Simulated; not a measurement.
# Collinear magnetic orders of GdSi2Ag2

Aim: find out whether GdSi2Ag2 carries moments, and which collinear order costs least.

Main program and level: unnamed code; LDA; plane-wave spin-polarised DFT, collinear, default PAW files, self-consistent single point.

The database entry behind the starting cell has ideal inner coordinates that were not refined, so it need not match the best structure at ambient conditions.

## (1) The structure

Symmetry: I4/mmm, No. 139, tetragonal system. Conventional cell: a = 4.151 Å, b = 4.151 Å, c = 10.709 Å, α = 90.00°, β = 90.00°, γ = 90.00°. Nearest to Gd lie 8 Si at 3.23 Å and 8 Ag at 3.39 Å. Nearest to Si lie 4 Ag at 2.47 Å and 1 Si at 2.68 Å and 4 Gd at 3.23 Å. Ag has 4 Si at 2.47 Å and 4 Ag at 2.94 Å and 4 Gd at 3.39 Å nearest. Farther neighbours are not listed.

## (2) Run 1 (ferro +)

The first start has every moment pointing the same way.

Input file input.yaml:

```yaml
crystal:
  lattice:
    - [-2.0755, 2.0755, 5.3545]
    - [2.0755, -2.0755, 5.3545]
    - [2.0755, 2.0755, -5.3545]
  atoms:
    - { symbol: Gd, position: [0.0, 0.0, 0.0], spin: 7.0 }
    - { symbol: Si, position: [0.375, 0.375, 0.0] }
    - { symbol: Si, position: [0.625, 0.625, 0.0] }
    - { symbol: Ag, position: [0.75, 0.25, 0.5] }
    - { symbol: Ag, position: [0.25, 0.75, 0.5] }
magnetization:
  spin_polarized: true
kpoints:
  mp_grid: { grid: [16, 16, 16] }
hamiltonian:
  xc: lda
scf:
  occupations: { method: fermi_dirac, width: 0.05 }
  lower_state_search: "off"
checkpoint:
  write: ground.run
  compress: false
  write_wavefunctions: false
  write_every: 100000
output:
  write_density: true
  write_potential: true
  elf: true
  volumetric_format: npy
```

Started as:

```sh
$ dft run input.yaml --threads 4 --pin off --max-ram 8192MiB --backend cpu --events-out ev --progress --plain --runs-dir out
```

Numbers of over 12 decimals in the logs are rounded to 6 here.

What it wrote:

```text
Engine: dft, x86_64-unknown-linux-gnu
Pseudopotentials: kind: paw
Pseudopotential: Gd, paw, valence charge 18, recommended cutoff 420 eV (normal), Gd.paw
Pseudopotential: Si, paw, valence charge 4, recommended cutoff 420 eV (normal), Si.paw
Pseudopotential: Ag, paw, valence charge 19, recommended cutoff 420 eV (normal), Ag.paw
Functional definition: SPW92
  exchange = slater_x
  correlation = pw_c
Crystal: 5 atoms, lattice volume = 92.262 Å³
Basis set: ecut = 420 eV, 1765 PW (Γ)
Bands: 43, of which v1, the nominal top of the filled ones, is band 32 counted from 1 (31 counted from 0)
Symmetry: 16 space group operations
Space group: I4/mmm (ITA 139), of the structure as read, at distance tolerance 4.5e-5 Å
Magnetic group: BNS 139.531 (UNI 1191), of the structure as read, at distance tolerance 4.5e-5 Å
k-points: 349 of 4096
Non-local potential: Gd, projectors of the file, l = 0: 3, l = 1: 2, l = 2: 2, l = 3: 3
Non-local potential: Si, projectors of the file, l = 0: 2, l = 1: 2, l = 2: 2
Non-local potential: Ag, projectors of the file, l = 0: 3, l = 1: 2, l = 2: 2, l = 3: 1
PAW form: soft (Blöchl's): semilocal exchange-correlation on the pseudo side does not see the compensation charge
PAW frozen core: Gd, regenerated for the run's functional, and the local potential with it (the file was generated under x = pbe(κ = 0.804, μ = 0.219515), c = pbe(β = 0.066725))
PAW frozen core: Si, regenerated for the run's functional, and the local potential with it (the file was generated under x = pbe(κ = 0.804, μ = 0.219515), c = pbe(β = 0.066725))
PAW frozen core: Ag, regenerated for the run's functional, and the local potential with it (the file was generated under x = pbe(κ = 0.804, μ = 0.219515), c = pbe(β = 0.066725))
PAW one-centre angular grid: Gd, 590 points (default); XC on 64 Gauss nodes
PAW one-centre angular grid: Si, 110 points (default); XC on 64 Gauss nodes
PAW one-centre angular grid: Ag, 590 points (default); XC on 64 Gauss nodes
Initial density: superposition of atomic densities (chi_scale 0.1, normalization cell, long waves kept (reshape's long-wave potential 0.00 eV rms))
Starting moments: Σ|m| = 7 μB on 1 of 5 sites
Initial wavefunctions: pseudopotential atomic-orbital guess
Functional: x = slater, c = lda
SCF iter   1: F=—  HF=-25277.382482 eV  |F-HF|=—  |Δ(HF+E_count)|=         —  Δρ=4.92e-1 (↑2.22e-1 ↓4.92e-1)  dr2=6.28e2  dr2_m=2.45e1  M=0.743 μB ∫|m|=0.841 μB  β_m=0.02  ethr=3.10e-3  ⟨swp⟩=6.4  Hψ=114809  notcnv=0  defer=19
Mixer restart at iter 1: flushing history
preconditioner: auto → Kerker (q_TF=auto, 2.567 Å⁻¹)  [metal: Δε(μ)=0.003 eV  Ē_g=8.377 eV  σ=0.050 eV  W_gap=0.01  n_scr=32 (ndim 8)  ℏωp=26.2 eV  f_vac=0.000  D(μ)=6.16/eV (n_scr^D=76)]
spin=Collinear: Kerker preconditioning applied to the charge; magnetization (m = ρ↑ − ρ↓) channel mixes plain (no charge-response kernel on spin).
SCF iter   2: F=—  HF=-25267.628783 eV  |F-HF|=—  |Δ(HF+E_count)|=    9.75e0  Δρ=1.72e-1 (↑1.72e-1 ↓1.34e-1)  dr2=1.26e2  dr2_m=3.76e0  M=4.914 μB ∫|m|=5.026 μB  β_m=0.08  ethr=3.10e-3  ⟨swp⟩=3.1  Hψ=60461  notcnv=0  defer=1864
Mixer restart at iter 2: flushing history
SCF iter   3: F=—  HF=-25265.145840 eV  |F-HF|=—  |Δ(HF+E_count)|=    2.48e0  Δρ=1.90e-1 (↑1.30e-1 ↓1.90e-1)  dr2=2.27e1  dr2_m=1.88e1  M=7.224 μB ∫|m|=7.490 μB  β_m=0.20  ethr=3.10e-3  ⟨swp⟩=3.5  Hψ=58643  notcnv=0  defer=1350
Mixer restart at iter 3: flushing history
SCF iter   4: F=—  HF=-25263.751011 eV  |F-HF|=—  |Δ(HF+E_count)|=    1.39e0  Δρ=1.56e-1 (↑1.07e-1 ↓1.56e-1)  dr2=1.78e1  dr2_m=1.24e1  M=7.152 μB ∫|m|=7.413 μB  β_m=0.36  ethr=3.10e-3  ⟨swp⟩=2.2  Hψ=44921  notcnv=0  defer=1121
Mixer restart at iter 4: flushing history
SCF iter   5: F=—  HF=-25261.895284 eV  |F-HF|=—  |Δ(HF+E_count)|=    1.86e0  Δρ=1.00e-1 (↑7.27e-2 ↓1.00e-1)  dr2=1.18e1  dr2_m=5.01e0  M=6.979 μB ∫|m|=7.206 μB  β_m=0.88  ethr=3.10e-3  ⟨swp⟩=2.3  Hψ=53683  notcnv=0  defer=1121
Mixer restart at iter 5: flushing history
[...]
spin-set hold released at iteration 6 (site moments contracting): the magnetisation degrees of freedom join the quasi-Newton model from the next iteration; the mixer history was flushed
[...]
SCF iter   8: F=—  HF=-25261.564673 eV  |F-HF|=—  |Δ(HF+E_count)|=   7.94e-1  Δρ=1.23e-2 (↑1.23e-2 ↓1.18e-2)  dr2=1.41e0  dr2_m=2.18e-2  M=6.747 μB ∫|m|=6.921 μB  β_m=0.47  ethr=3.10e-3  ⟨swp⟩=2.5  Hψ=45498  notcnv=0  defer=1210
SCF iter   9: F=—  HF=-25262.485274 eV  |F-HF|=—  |Δ(HF+E_count)|=   9.21e-1  Δρ=1.49e-2 (↑3.43e-3 ↓1.49e-2)  dr2=3.19e-1  dr2_m=3.46e-2  M=7.019 μB ∫|m|=7.182 μB  β_m=0.51  ethr=2.21e-3  ⟨swp⟩=2.7  Hψ=50461  notcnv=0  defer=1198
SCF iter  10: F=—  HF=-25262.444979 eV  |F-HF|=—  |Δ(HF+E_count)|=   4.03e-2  Δρ=9.22e-3 (↑2.14e-3 ↓9.22e-3)  dr2=1.27e-1  dr2_m=1.32e-2  M=7.006 μB ∫|m|=7.162 μB  β_m=0.75  ethr=4.98e-4  ⟨swp⟩=2.1  Hψ=42042  notcnv=0  defer=1198
SCF iter  11: F=—  HF=-25262.416384 eV  |F-HF|=—  |Δ(HF+E_count)|=   2.86e-2  Δρ=1.45e-3 (↑4.43e-4 ↓1.45e-3)  dr2=2.71e-3  dr2_m=3.94e-4  M=6.951 μB ∫|m|=7.098 μB  β_m=0.88  ethr=1.98e-4  ⟨swp⟩=2.6  Hψ=54251  notcnv=0  defer=1180
SCF iter  12: F=—  HF=-25262.417539 eV  |F-HF|=—  |Δ(HF+E_count)|=   1.15e-3  Δρ=2.25e-3 (↑4.65e-4 ↓2.25e-3)  dr2=7.48e-3  dr2_m=7.94e-4  M=6.937 μB ∫|m|=7.082 μB  β_m=0.88  ethr=4.23e-6  ⟨swp⟩=2.0  Hψ=32406  notcnv=0  defer=1179
SCF iter  13: F=—  HF=-25262.416988 eV  |F-HF|=—  |Δ(HF+E_count)|=   5.51e-4  Δρ=1.37e-3 (↑1.99e-4 ↓1.37e-3)  dr2=2.47e-3  dr2_m=3.41e-4  M=6.943 μB ∫|m|=7.089 μB  β_m=0.63  ethr=4.23e-6  ⟨swp⟩=1.4  Hψ=29610  notcnv=0  defer=1179
SCF iter  14: F=—  HF=-25262.416661 eV  |F-HF|=—  |Δ(HF+E_count)|=   3.27e-4  Δρ=2.20e-4 (↑2.85e-5 ↓2.20e-4)  dr2=6.34e-5  dr2_m=1.11e-5  M=6.953 μB ∫|m|=7.099 μB  β_m=0.81  ethr=3.86e-6  ⟨swp⟩=1.0  Hψ=28886  notcnv=0  defer=1179
SCF iter  15: F=—  HF=-25262.416757 eV  |F-HF|=—  |Δ(HF+E_count)|=   9.61e-5  Δρ=4.04e-5 (↑1.21e-5 ↓4.04e-5)  dr2=3.00e-6  dr2_m=1.97e-7  M=6.954 μB ∫|m|=7.100 μB  β_m=0.88  ethr=9.91e-8  ⟨swp⟩=1.2  Hψ=29637  notcnv=0  defer=1179
SCF iter  16: F=—  HF=-25262.416757 eV  |F-HF|=—  |Δ(HF+E_count)|=   2.69e-7  Δρ=7.65e-6 (↑4.84e-6 ↓7.65e-6)  dr2=1.60e-7  dr2_m=4.79e-9  M=6.955 μB ∫|m|=7.101 μB  β_m=0.91  ethr=4.69e-9  ⟨swp⟩=2.1  Hψ=41851  notcnv=0  defer=1179
SCF iter  17: F=-25262.416757 eV  HF=-25262.416757 eV  |F-HF|=2.64e-9  |Δ(HF+E_count)|=   2.69e-8  Δρ=2.08e-6 (↑1.33e-6 ↓2.08e-6)  dr2=7.29e-9  dr2_m=6.87e-10  M=6.954 μB ∫|m|=7.100 μB  ethr=1.56e-10  ⟨swp⟩=10.7  Hψ=97962  notcnv=0
SCF 1 converged in 17 iterations: F = -25262.416757 eV  dr2 = 7.29e-9
  greatest PAW one-centre occupation: 1.003 electrons in one spin orbital (limit 2), on the Ag atom at site 4 (counted from 0), in its partial waves of l = 0
SCF converged after 17 iterations
Magnetization: 6.9544 μB (35.4772 up, 28.5228 down)
Absolute magnetization: 7.1025 μB (∫|ρ↑−ρ↓|, with the PAW one-centre terms)
Spin contamination: 0.0657 ħ² per cell (⟨S²⟩ above its minimum at these occupations)
Per-site moments (μB) at R_I (Å): [(6.932456, 1.330740), (-0.018419, 1.018768), (-0.018419, 1.018768), (-0.005814, 1.018768), (-0.005814, 1.018768)]
Free energy (F): -25262.416757 eV
Harris-Foulkes:  -25262.416757 eV  (|F-HF|=2.64e-9)
Internal energy: -25262.403023 eV  (E = F + TS)
E sigma→0 (E₀):  -25262.409890 eV
Entropy (-TS):   -0.013733 eV (-2.747 meV/atom)
Fermi energy:    14.167681 eV
--- Per-component energies (eV) ---
  E_band       = -567.354508
  E_kinetic    = 1539.002318
  E_local      = -8138.467801  (includes V_loc(G=0)·N_el)
  E_nonlocal   = 520.100638
  E_hartree    = 3634.155881
  E_xc         = -711.686250
  E_vxc        = -820.495285  (∫ρ·V_xc dr)
  E_paw        = -14755.920851  (= ΣΔE_a)
  E_vpaw       = -935.814017  (= ΣTr[D̂ρ^β])
  E_aug_tail   = 0.000532  (compensation charges beyond the density's cutoff)
  E_ewald      = -7352.484800
  E_core_change = 2.897310  (= ΣΔE_core)
  E_smearing   = -0.013733  (= −TS)
  E_closure    = -0.000000  (closes the sum)
  Σ components = -25262.416757   (vs F -25262.416757, Δ=0.00e0)
--- Band table (eV; the first three rows and the last of 698) ---
  k-point 0 ↑: bands = [... 28 lower, 9.7698, 9.7785, 10.0096, 10.3592, 12.2812, 12.2812, 13.4435, 15.3566, ... 7 higher]
  k-point 1 ↑: bands = [... 28 lower, 9.7750, 9.7945, 9.8722, 10.3839, 12.1906, 12.2814, 13.3306, 14.7495, ... 7 higher]
  k-point 2 ↑: bands = [... 28 lower, 9.7278, 9.7735, 9.8906, 10.4337, 12.0045, 12.2637, 13.0825, 13.9137, ... 7 higher]
  k-point 348 ↓: bands = [... 28 lower, 14.4345, 14.4965, 14.5598, 14.5598, 14.6217, 14.7856, 14.7856, 16.0589, ... 7 higher]
```

Elapsed: 43 s, on 4 threads of Intel Xeon Platinum 8488C (Sapphire Rapids), shared host; peak memory 1.8 GiB; 2.7 min of CPU time.

Site moment by atom:

```
atom  site moment (μB)
 Gd1              6.93
 Si2             -0.02
 Si3             -0.02
 Ag4             -0.01
 Ag5             -0.01
```

The run ends ferromagnetic, with moments up to 6.93 μB.

Spin density in the ac plane of the conventional cell at fractional y = 0.000, with atoms of Gd and Si and Ag within 0.2 Å of it.

Ten even steps from '0' (0 e/Å³) to '9' (12 e/Å³), each cell a mean:
```
73000000000015
00000000000000
00000000000000
00000000000000
00000000000000
00000000000000
00000000000000
00000000000000
00000000000000
00000000000000
00000000000000
00000000000000
00000000000000
00000000000000
00000000000000
00000000000000
00000000000000
00000000000000
00000000000000
00000000000000
00000000000000
00000000000000
21000000000001
95100000000027
```
Columns run along a (4.2 Å), rows up along c (10.7 Å), edges of the conventional cell, whose origin can differ from the input's. Atoms in or near the plane, at fractional coordinates: Gd at (0.00, 0.00), Si at (0.00, 0.37), Si at (0.00, 0.63), Ag at (0.50, 0.75), Ag at (0.50, 0.25).

Valence density in the ac plane of the conventional cell at fractional y = 0.000, with atoms of Gd and Si and Ag within 0.2 Å of it. It is the smooth field of the valence electrons, not physical close to the nuclei.

Values in e/Å³, 24 rows by 14 columns, each cell a mean:
```
10  7  3  1  0  0  0  0  0  0  0  1  5  9
 3  2  1  0  0  0  0  0  0  0  0  0  1  2
 0  0  0  0  0  0  0  0  0  0  0  0  0  0
 0  0  0  0  0  0  1  1  1  0  0  0  0  0
 0  0  0  0  1  2  5  6  4  1  0  0  0  0
 0  0  0  0  2  7 15 18 11  4  1  0  0  0
 0  0  0  0  1  5 12 14  9  3  1  0  0  0
 0  0  0  0  1  1  3  3  2  1  0  0  0  0
 0  0  0  0  0  0  0  0  0  0  0  0  0  0
 0  0  0  0  0  0  0  0  0  0  0  0  0  0
 0  0  0  0  0  0  0  0  0  0  0  0  0  0
 0  0  0  0  0  0  0  0  0  0  0  0  0  0
 0  0  0  0  0  0  0  0  0  0  0  0  0  0
 0  0  0  0  0  0  0  0  0  0  0  0  0  0
 0  0  0  0  0  0  0  0  0  0  0  0  0  0
 0  0  0  0  0  0  1  1  1  0  0  0  0  0
 0  0  0  0  1  2  5  6  4  2  1  0  0  0
 0  0  0  0  2  7 15 18 11  4  1  0  0  0
 0  0  0  0  1  5 12 14  9  3  1  0  0  0
 0  0  0  0  0  1  3  3  2  1  0  0  0  0
 0  0  0  0  0  0  0  0  0  0  0  0  0  0
 1  1  0  0  0  0  0  0  0  0  0  0  0  1
 5  4  1  0  0  0  0  0  0  0  0  1  2  5
12  9  4  1  0  0  0  0  0  0  0  2  6 11
```
Columns run along a (4.2 Å), rows up along c (10.7 Å), edges of the conventional cell, whose origin can differ from the input's. Atoms in or near the plane, at fractional coordinates: Gd at (0.00, 0.00), Si at (0.00, 0.37), Si at (0.00, 0.63), Ag at (0.50, 0.75), Ag at (0.50, 0.25).

ELF in the ac plane of the conventional cell at fractional y = 0.000, with atoms of Gd and Si and Ag within 0.2 Å of it. It is the smooth field of the valence electrons, not physical close to the nuclei.

Values, 24 rows by 14 columns, each cell a mean:
```
0.60 0.77 0.77 0.49 0.16 0.08 0.14 0.16 0.11 0.09 0.28 0.65 0.81 0.70
0.73 0.67 0.49 0.24 0.12 0.16 0.23 0.25 0.20 0.12 0.14 0.35 0.60 0.71
0.27 0.22 0.14 0.12 0.19 0.25 0.27 0.27 0.26 0.23 0.15 0.12 0.17 0.25
0.06 0.08 0.14 0.21 0.25 0.26 0.28 0.29 0.27 0.25 0.24 0.18 0.11 0.07
0.13 0.16 0.20 0.23 0.29 0.41 0.52 0.55 0.47 0.35 0.25 0.22 0.18 0.14
0.27 0.27 0.25 0.24 0.36 0.56 0.73 0.78 0.66 0.47 0.28 0.23 0.27 0.28
0.47 0.50 0.44 0.29 0.33 0.51 0.67 0.72 0.61 0.43 0.29 0.35 0.48 0.48
0.37 0.51 0.64 0.51 0.31 0.32 0.41 0.44 0.37 0.31 0.39 0.60 0.60 0.42
0.37 0.36 0.62 0.70 0.50 0.31 0.25 0.25 0.27 0.38 0.61 0.71 0.50 0.33
0.37 0.39 0.61 0.71 0.61 0.43 0.31 0.29 0.36 0.51 0.67 0.69 0.50 0.35
0.62 0.64 0.67 0.63 0.51 0.36 0.26 0.23 0.29 0.43 0.57 0.66 0.67 0.63
0.75 0.72 0.64 0.52 0.38 0.25 0.17 0.15 0.20 0.31 0.45 0.58 0.68 0.74
0.74 0.72 0.66 0.55 0.42 0.28 0.19 0.17 0.23 0.34 0.48 0.61 0.69 0.73
0.49 0.55 0.66 0.67 0.56 0.40 0.29 0.26 0.33 0.47 0.62 0.68 0.61 0.51
0.38 0.35 0.60 0.72 0.59 0.40 0.29 0.27 0.33 0.49 0.67 0.70 0.46 0.33
0.33 0.41 0.65 0.65 0.42 0.28 0.28 0.29 0.26 0.32 0.53 0.70 0.55 0.33
0.44 0.54 0.58 0.42 0.31 0.39 0.52 0.55 0.46 0.33 0.32 0.51 0.59 0.49
0.41 0.41 0.35 0.26 0.36 0.56 0.73 0.78 0.66 0.47 0.29 0.29 0.39 0.42
0.21 0.22 0.22 0.23 0.34 0.52 0.67 0.72 0.61 0.44 0.27 0.22 0.22 0.21
0.10 0.13 0.18 0.23 0.26 0.33 0.41 0.44 0.38 0.30 0.25 0.21 0.15 0.11
0.07 0.08 0.11 0.18 0.24 0.25 0.25 0.25 0.25 0.25 0.21 0.14 0.09 0.08
0.47 0.39 0.23 0.13 0.15 0.22 0.27 0.28 0.26 0.19 0.13 0.16 0.31 0.44
0.77 0.77 0.64 0.33 0.12 0.12 0.20 0.22 0.16 0.10 0.19 0.49 0.72 0.77
0.39 0.74 0.80 0.54 0.17 0.08 0.12 0.14 0.09 0.09 0.32 0.70 0.81 0.57
```
Columns run along a (4.2 Å), rows up along c (10.7 Å), edges of the conventional cell, whose origin can differ from the input's. Atoms in or near the plane, at fractional coordinates: Gd at (0.00, 0.00), Si at (0.00, 0.37), Si at (0.00, 0.63), Ag at (0.50, 0.75), Ag at (0.50, 0.25).

## (3) Run 2 (antiferro q=(0,0,1/2) +−)

Wavevectors q are in fractions of the reciprocal vectors of the first cell as typed.

Opposed moments come next; the k mesh has the same density, so that energies compare.

The cell is doubled to 10 atoms to hold this order.

input.yaml, the sections that differ from step 2:

```yaml
crystal:
  lattice:
    - [-2.0755, 2.0755, 5.3545]
    - [2.0755, -2.0755, 5.3545]
    - [4.151, 4.151, -10.709]
  atoms:
    - { symbol: Gd, position: [0.0, 0.0, 0.0], spin: 7.0 }
    - { symbol: Gd, position: [0.0, 0.0, 0.5], spin: -7.0 }
    - { symbol: Si, position: [0.375, 0.375, 0.0] }
    - { symbol: Si, position: [0.375, 0.375, 0.5] }
    - { symbol: Si, position: [0.625, 0.625, 0.0] }
    - { symbol: Si, position: [0.625, 0.625, 0.5] }
    - { symbol: Ag, position: [0.75, 0.25, 0.25] }
    - { symbol: Ag, position: [0.75, 0.25, 0.75] }
    - { symbol: Ag, position: [0.25, 0.75, 0.25] }
    - { symbol: Ag, position: [0.25, 0.75, 0.75] }
kpoints:
  mp_grid: { grid: [16, 16, 8] }
# magnetization, hamiltonian, scf, checkpoint: as in step 2
# output: removed
```

What it wrote:

```text
basis.fft_grid_basis auto: the FFT boxes are laid along the combinations [[1, 1, 1], [0, 1, 0], [-1, 1, 0]] of the cell's own vectors, 5.870, 6.106 and 5.870 Å long. The dense box has 40×45×40 points. Along the cell's own vectors, as sized, it would have 45×45×90, 2.53 times as many. Of the 8 symmetry operations that the crystal satisfies within crystal.symmetry.tolerance (time reversal apart; of a slab, those that k [...]
[...]
Crystal: 10 atoms, lattice volume = 184.525 Å³
Basis set: ecut = 420 eV, 3575 PW (Γ), FFT grids on a1+a2+a3, a2, −a1+a2
Bands: 86, of which v1, the nominal top of the filled ones, is band 64 counted from 1 (63 counted from 0)
Symmetry: 8 space group operations
[...]
k-points: 333 of 2048
[...]
Starting moments: Σ|m| = 14 μB on 2 of 10 sites
Starting magnetic order: antiferromagnet; a translation exchanges its spin sublattices: spin-degenerate at every k-point
[...]
SCF iter   1: F=—  HF=-50554.836612 eV  |F-HF|=—  |Δ(HF+E_count)|=         —  Δρ=3.81e-1 (↑3.81e-1 ↓3.81e-1)  dr2=1.25e3  dr2_m=4.85e1  M=0.000 μB ∫|m|=1.408 μB  β_m=0.03  ethr=3.10e-3  ⟨swp⟩=5.9  Hψ=105228  notcnv=0  defer=217
[...]
SCF iter  17: F=-50524.824024 eV  HF=-50524.824024 eV  |F-HF|=2.63e-8  |Δ(HF+E_count)|=   3.18e-9  Δρ=2.30e-6 (↑2.30e-6 ↓2.30e-6)  dr2=3.18e-8  dr2_m=3.15e-11  M=0.000 μB ∫|m|=14.106 μB  ethr=7.81e-11  ⟨swp⟩=3.0  Hψ=62816  notcnv=0
SCF 1 converged in 17 iterations: F = -50524.824024 eV  dr2 = 3.18e-8
[...]
SCF converged after 17 iterations
Magnetization: 0.0000 μB (64.0000 up, 64.0000 down)
Absolute magnetization: 14.1110 μB (∫|ρ↑−ρ↓|, with the PAW one-centre terms)
[...]
Per-site moments (μB) at R_I (Å): [(6.925238, 1.330740), (-6.925238, 1.330740), (0.00354863, 1.018768), (-0.00354863, 1.018768), (0.00354863, 1.018768), (-0.00354863, 1.018768), (-6.396756208977795e-16, 1.018768), (7.16965715608447e-16, 1.018768), (7.542559335934469e-16, 1.018768), (-7.398461932987619e-16, 1.018768)]
Free energy (F): -50524.824024 eV
[...]
Internal energy: -50524.796342 eV  (E = F + TS)
E sigma→0 (E₀):  -50524.810183 eV
Entropy (-TS):   -0.027683 eV (-2.768 meV/atom)
Fermi energy:    14.163364 eV
[...]
```

Wall time 80 s (4 threads); peak memory 4.9 GiB; 5.3 min of CPU time.

Site moment by atom:

```
atom  site moment (μB)
 Gd1              6.93
 Gd2             -6.93
 Si3              0.00
 Si4              0.00
 Si5              0.00
 Si6              0.00
 Ag7              0.00
 Ag8              0.00
 Ag9              0.00
Ag10              0.00
```

The run ends antiferromagnetic, with moments up to 6.93 μB, 0.949 meV an atom above the first run in free energy.

## (4) Run 3 (antiferro q=(1/2,1/2,1/2) +−)

The density is converged from the given moments; the state reached depends on that start.

This order needs a doubled cell of 10 atoms.

This run holds the same structure in another cell (a 6.106 → 12.212 Å, b 6.106 → 10.709 Å, c 12.212 → 4.151 Å, α 140.3 → 90.0°, β 140.3 → 70.1°, γ 57.5 → 28.7°).

input.yaml, the sections that differ from step 3:

```yaml
crystal:
  lattice:
    - [-4.151, 4.151, 10.709]
    - [0.0, 0.0, 10.709]
    - [0.0, 4.151, 0.0]
  atoms:
    - { symbol: Gd, position: [0.0, 0.0, 0.0], spin: 7.0 }
    - { symbol: Gd, position: [0.5, 0.0, 0.0], spin: -7.0 }
    - { symbol: Si, position: [0.0, 0.375, 0.0] }
    - { symbol: Si, position: [0.5, 0.375, 0.0] }
    - { symbol: Si, position: [0.0, 0.625, 0.0] }
    - { symbol: Si, position: [0.5, 0.625, 0.0] }
    - { symbol: Ag, position: [0.0, 0.25, 0.5] }
    - { symbol: Ag, position: [0.5, 0.25, 0.5] }
    - { symbol: Ag, position: [0.5, 0.75, 0.5] }
    - { symbol: Ag, position: [0.0, 0.75, 0.5] }
kpoints:
  mp_grid: { grid: [8, 16, 16] }
# magnetization, hamiltonian, scf, checkpoint: as in step 3
```

What it wrote:

```text
[...]
Crystal: 10 atoms, lattice volume = 184.525 Å³
Basis set: ecut = 420 eV, 3579 PW (Γ), FFT grids on a1−a2−a3, a2, a3
Bands: 86, of which v1, the nominal top of the filled ones, is band 64 counted from 1 (63 counted from 0)
Symmetry: 16 space group operations
[...]
k-points: 205 of 2048
[...]
Starting moments: Σ|m| = 14 μB on 2 of 10 sites
[...]
Free energy (F): -50524.828007 eV
[...]
Internal energy: -50524.800721 eV  (E = F + TS)
E sigma→0 (E₀):  -50524.814364 eV
Entropy (-TS):   -0.027287 eV (-2.729 meV/atom)
Fermi energy:    14.172608 eV
[...]
[key lines of the parts left out:]
SCF converged after 20 iterations
Magnetization: 0.0000 μB (64.0000 up, 64.0000 down)
```

Elapsed: 72 s, on 4 threads; peak memory 3.3 GiB.

(Continued in part 2 of 2.)

[Logs and program files are shortened in this print: banners, set-up blocks, solver, clock and traceback lines can be left out without a mark of their own.]

[Logs are printed without paths, hosts, clocks, repeated set-up lines and the standing remarks that a program may print on its own settings, such as how far it seeks lower states.]

[Hosts, paths, dates, database ids (printed as entryN), source tags and the programs' standing remarks are cut or masked in the printed files.]

[Where a cell is said to come from a database of computed structures, the database is the Materials Project.]
